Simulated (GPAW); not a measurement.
## WS2 (model structure) sheet: optical absorption

Wanted: the polarisability per area and the absorbance of a WS2 (model structure) sheet. The cell was made here by substitution or stacking, whether or not such a phase is known. The cell given below was relaxed beforehand with the unnamed code.

Calculated with GPAW 26.7.0; DFT, PBE, plane-wave PAW (GPAW data sets), scalar-relativistic, RPA, optical limit.

### 1. Starting point

The cell holds 3 atoms: 1 W and 2 S. Its edges and angles: a = 3.212 Å, b = 3.212 Å, c = 19.057 Å, α = 90.0°, β = 90.0°, γ = 60.0°. All Mo replaced by W in a single layer of MoS2. Vacuum lies along c.

As a file:

```xyz
3
Lattice="3.2124 0.0000 0.0000 1.6062 2.7820 0.0000 0.0000 0.0000 19.0575" Properties=species:S:1:pos:R:3
W     1.6062    0.9273    9.5287
S     4.8186    2.7820    7.9530
S     3.2124    1.8547   11.1045
```

### 2. Bands for the response

The response needs many more empty bands than the density does.

This step: DFT, PBE, plane-wave PAW (GPAW data sets), scalar-relativistic, bands at fixed density (GPAW 26.7.0).

File nscf.py:

```python
from ase.dft.bandgap import bandgap
from gpaw import GPAW, FermiDirac

calc = GPAW('gs.gpw').fixed_density(kpts={'size': (24, 24, 1), 'gamma': True}, nbands=38, convergence={'bands': 32},
                                    occupations=FermiDirac(0.05), txt='nscf.txt')
print('gap (eV)', bandgap(calc, output=None)[0])
print('direct gap (eV)', bandgap(calc, direct=True, output=None)[0])
calc.write('full.gpw', mode='all')
```

Run with:

```console
> OMP_NUM_THREADS=1 python nscf.py
```

Numbers of over 12 decimals in the logs are rounded to 6 here.

Log:

```text
Diagonalizing LCAO Hamiltonian
Converting LCAO to pw mode
convergence criteria:
- Maximum integral of absolute [eigenst]ate change: 4e-08 eV^2 / valence electron
maximum number of iterations: 150

SCF iterations
|iter     |      energy | eigst |  dens |
|iter:   1||             | +2.82 |       |
|iter:   2||             | +1.33 |       |
|iter:   3||             | +0.14 |       |
|iter:   4||             | -0.89 |       |
|iter:   5||             | -1.78 |       |
|iter:   6||             | -2.54 |       |
|iter:   7||             | -3.41 |       |
|iter:   8||             | -4.16 |       |
|iter:   9||             | -4.98 |       |
|iter:  10||             | -5.72 |       |
|iter:  11||             | -6.51 |       |
|iter:  12||             | -7.17 |       |
|iter:  13||             | -7.71c|       |
SCF steps: 13
  __  _  _
 | _ |_)|_||  |
 |__||  | ||/\| - 26.7.0

Versions:
  Python: 3.12.14
  ASE:    3.29.0
  Numpy:  2.5.5
  Scipy:  1.18.1
  Libxc:  7.0.0

Input parameters:
  mode=PW(ecut=500.0),
  convergence={'bands': 32},
  gpts=array([ 18,  18, 100]),
  kpts=MonkhorstPack(size=(24, 24, 1), gamma=True),
  maxiter=150,
  nbands=38,
  occupations=Occupations(name='fermi-dirac', width=0.05, fixmagmom=False),
  parallel={},
  xc=XC(name='PBE')

--- standard output ---
gap (eV) 0.0
direct gap (eV) 0.0
```

Elapsed: 3.1 min, on 1 thread of Arm Neoverse V2, shared host; peak memory 0.41 GiB.

### 3. Dielectric function, RPA

Local fields let the induced charge screen the field inside the cell, which as a rule lowers ε, most along directions where the density is uneven.

This step: DFT, PBE, plane-wave PAW (GPAW data sets), scalar-relativistic, RPA, optical limit (GPAW 26.7.0).

File df.py:

```python
from gpaw.response.df import DielectricFunction

df = DielectricFunction('full.gpw', frequencies={'type': 'nonlinear', 'domega0': 0.03, 'omega2': 8},
                        ecut=50,
                        eta=0.1,
                        nbands=32,
                        truncation='2D',
                        rate=0.2,
                        txt='df.txt')
for direction in ['x', 'z']:
    df.get_polarizability(xc='RPA', direction=direction, filename=f'df_{direction}.csv')
```

Run with:

```console
> OMP_NUM_THREADS=1 python df.py
```

Log:

```text
Using integrator: PointIntegrator
NonLinearFrequencyDescriptor(from 0.000 to 89.005 eV, 530 points)
Nonperiodic BCs:  [False False  True]
Using integrator: PointIntegrator
NonLinearFrequencyDescriptor(from 0.000 to 89.005 eV, 530 points)
Nonperiodic BCs:  [False False  True]
Using integrator: PointIntegrator

Calculating chi0 body with:
    Ground state adapter containing:
    Number of spins: 1
    Number of kpoints: 576
    Number of irreducible kpoints: 61
    Number of completely occupied states: 12
    Number of partially occupied states: 15

    Linear response parametrization:
    q_c: [0.0, 0.0, 0.0]
    Number of frequency points: 530
    Planewave cutoff: 50.0
    Number of bands: 32
    Number of planewaves: 123
    Broadening (eta): 0.1

Integrating chi0 body.

Symmetries of q_c:
    Direct symmetries (Uq -> q): 6
    Indirect symmetries (TUq -> q): 6
In total 12 allowed symmetries.

61 groups of equivalent kpoints. 89.409722% reduction.

Integral kind: spectral function

Calculating chi0 optical extensions with:
    Ground state adapter containing:
    Number of spins: 1
    Number of kpoints: 576
    Number of irreducible kpoints: 61
    Number of completely occupied states: 12
    Number of partially occupied states: 15

    Linear response parametrization:
    Number of frequency points: 530
    Planewave cutoff: 50.0
    Number of bands: 32
    Number of planewaves: 123
    Broadening (eta): 0.1
Integrating chi0 head and wings.

Symmetries of q_c:
    Direct symmetries (Uq -> q): 6
    Indirect symmetries (TUq -> q): 6
In total 12 allowed symmetries.

61 groups of equivalent kpoints. 89.409722% reduction.

Integral kind: spectral function wings

Calculating drude chi0 with:
    Number of frequency points:530
    Plasma frequency decay rate: 0.2 eV

    Ground state adapter containing:
    Number of spins: 1
    Number of kpoints: 576
    Number of irreducible kpoints: 61
    Number of completely occupied states: 12
    Number of partially occupied states: 15

Symmetries of q_c:
    Direct symmetries (Uq -> q): 6
    Indirect symmetries (TUq -> q): 6
In total 12 allowed symmetries.

61 groups of equivalent kpoints. 89.409722% reduction.

Integral kind: intraband
Plasma frequency:
[[2.34+0.j 0.  +0.j 0.  -0.j]
 [0.  +0.j 2.34+0.j 0.  +0.j]
 [0.  -0.j 0.  +0.j 0.02+0.j]]
```

It took 31 s on 1 thread; peak memory 0.65 GiB.

Read-outs, printed or worked out from the files:

| Property | Result |
| --- | --- |
| strongest absorbance peak | 6.677 eV |
| peak absorbance | 17.24 % |

Some rows of df_x.csv (energy; Re and Im without local fields; Re and Im with them):

```text
0.000000, 279.402472, 0.000000, 278.967705, 0.000000
0.366838, -15.157783, 59.706031, -15.510594, 59.581040
0.747880, -5.129519, 18.466304, -5.441262, 18.240285
1.143969, -7.063118, 16.290042, -6.865105, 16.248051
1.556014, -5.121440, 4.940324, -5.293552, 5.012227
1.984998, -1.680946, 2.892579, -1.914763, 2.939135
2.431988, 0.142415, 3.282907, -0.126602, 3.261534
2.898142, 1.062086, 2.392158, 0.791967, 2.350171
3.384719, 1.744127, 2.732197, 1.482834, 2.633590
3.893091, 1.718380, 2.344785, 1.472152, 2.281236
4.424758, 3.390707, 3.114896, 3.008620, 2.975284
4.981356, 3.527356, 5.626521, 3.098813, 4.938263
5.564682, 0.183935, 4.553764, 0.101224, 4.128184
6.176709, 0.487140, 4.713414, 0.701077, 4.202089
6.819608, -1.320375, 4.579574, -1.156467, 4.594408
7.495775, -1.845450, 2.590593, -1.855803, 2.624089
8.207861, -0.607833, 1.674242, -0.766268, 1.612215
8.958808, -0.640044, 2.363455, -0.677361, 2.209878
9.751884, -0.631623, 1.803215, -0.806098, 1.696808
10.590737, -0.865939, 1.788385, -1.076390, 1.502759
```

Table of absorbance of the free sheet, E ∥ x by photon energy; read off at these points:

| photon energy (eV) | absorbance of the free sheet, E ∥ x (%) |
| --- | --- |
| 0.750 | 7.97 |
| 1.000 | 10.9 |
| 1.043 | 11.2 |
| 1.250 | 9.01 |
| 1.500 | 5.65 |
| 1.750 | 4.67 |
| 2.000 | 3.52 |
| 2.250 | 4.18 |
| 2.500 | 4.40 |
| 2.750 | 4.54 |
| 3.000 | 4.35 |
| 3.250 | 5.18 |
| 3.500 | 5.95 |
| 3.750 | 5.94 |
| 4.000 | 5.43 |
| 4.250 | 5.39 |
| 4.500 | 8.50 |
| 4.750 | 9.93 |
| 5.000 | 13.8 |
| 5.173 | 15.9 |
| 5.250 | 15.4 |
| 5.500 | 13.2 |
| 5.750 | 12.3 |
| 6.000 | 12.9 |
| 6.250 | 15.1 |
| 6.500 | 14.9 |
| 6.656 | 17.2 |
| 6.750 | 16.9 |
| 7.000 | 15.3 |
| 7.250 | 13.2 |
| 7.500 | 11.1 |
| 7.750 | 9.49 |
| 8.000 | 7.45 |
| 8.250 | 8.00 |
| 8.500 | 9.18 |
| 8.750 | 11.5 |
| 9.000 | 11.5 |
| 9.088 | 12.3 |
| 9.250 | 10.8 |
| 9.500 | 10.2 |
| 9.750 | 9.50 |
| 10.000 | 10.9 |
| 10.250 | 10.6 |
| 10.500 | 9.43 |
| 10.750 | 9.35 |

The Im polarisability per area has structure finer than the step of the table below, so its rows give means over 0.5 eV, whole bins alone (the curve runs from 0.619 to 10.9 eV). Peaks (eV: height): E ∥ x 1.01: 19.4, 5.17: 5.81; E ∥ z 4.70: 0.0285, 7.44: 0.106, 9.48: 0.0825.

The Im polarisability per area by photon energy; means over each step:

| photon energy (eV) | E ∥ x (Å) | E ∥ z (Å) |
| --- | --- | --- |
| 1.0 | 16.9 | 0.00312 |
| 1.5 | 6.76 | 0.00167 |
| 2.0 | 3.35 | 0.00160 |
| 2.5 | 2.93 | 0.00352 |
| 3.0 | 2.58 | 0.00887 |
| 3.5 | 2.70 | 0.0103 |
| 4.0 | 2.29 | 0.0115 |
| 4.5 | 3.09 | 0.0181 |
| 5.0 | 4.86 | 0.0191 |
| 5.5 | 4.51 | 0.0351 |
| 6.0 | 3.99 | 0.0340 |
| 6.5 | 4.59 | 0.0319 |
| 7.0 | 4.06 | 0.0436 |
| 7.5 | 2.72 | 0.0876 |
| 8.0 | 1.72 | 0.0540 |
| 8.5 | 1.97 | 0.0637 |
| 9.0 | 2.28 | 0.0703 |
| 9.5 | 1.86 | 0.0786 |
| 10.0 | 1.86 | 0.0640 |
| 10.5 | 1.60 | 0.0609 |

Re polarisability per area against photon energy:

| photon energy (eV) | E ∥ x (Å) | E ∥ z (Å) |
| --- | --- | --- |
| 1.0 | -2.17 | 0.371 |
| 1.5 | -6.15 | 0.373 |
| 2.0 | -1.74 | 0.376 |
| 2.5 | -0.129 | 0.382 |
| 3.0 | 1.30 | 0.385 |
| 3.5 | 1.42 | 0.388 |
| 4.0 | 1.77 | 0.390 |
| 4.5 | 2.91 | 0.404 |
| 5.0 | 2.96 | 0.398 |
| 5.5 | 0.0137 | 0.410 |
| 6.0 | 0.604 | 0.402 |
| 6.5 | 0.110 | 0.413 |
| 7.0 | -1.65 | 0.437 |
| 7.5 | -1.85 | 0.402 |
| 8.0 | -1.28 | 0.401 |
| 8.5 | -0.373 | 0.416 |
| 9.0 | -0.678 | 0.425 |
| 9.5 | -1.14 | 0.413 |
| 10.0 | -0.910 | 0.416 |
| 10.5 | -1.12 | 0.431 |

### 4. Outcome

```json
{
  "strongest absorbance peak": "6.68 eV",
  "peak absorbance": "17.2 %"
}
```

In words: At this level (PBE, RPA) the WS2 sheet is metallic or nearly so and absorbs 4.2 % of green light at normal incidence. In the base run the highest peak of the absorbance, the carriers’ rise at the lowest energies apart, is 17.2 % of normally incident light, at 6.68 eV (E ∥ x, up to 11 eV). The carriers' damping of 0.2 eV is typed, not computed; it shapes the response at the lowest energies. The run has no spin polarisation; magnetic order or correlation, untested here, could change the spectrum. Spin-orbit coupling is left out although heavy atoms are present. The sum runs over mesh points, so small or evenly spaced maxima can still be ripples of the mesh. The curves end at 11 eV, about where the summed bands run out. GPAW gives the polarisability directly, with the Coulomb interaction cut off across the sheet. In this version of GPAW the matrix elements of the optical limit are incomplete, which can lower ε − 1 by up to a tenth where first-row anions or d states rule, and shift it by more in d metals. GPAW's carrier term has the form −ωp²/(ω + i·rate)², which damps like twice the rate and fails at low energy, so the curves leave the lowest energies out.

[Machine, clock and banner lines and Python warnings are left out of the logs.]

[Logs are printed without paths, hosts, clocks, repeated set-up lines and the standing remarks that a program may print on its own settings, such as how far it seeks lower states.]

[Hosts, paths, dates, database ids (printed as entryN), source tags and the programs' standing remarks are cut or masked in the printed files.]
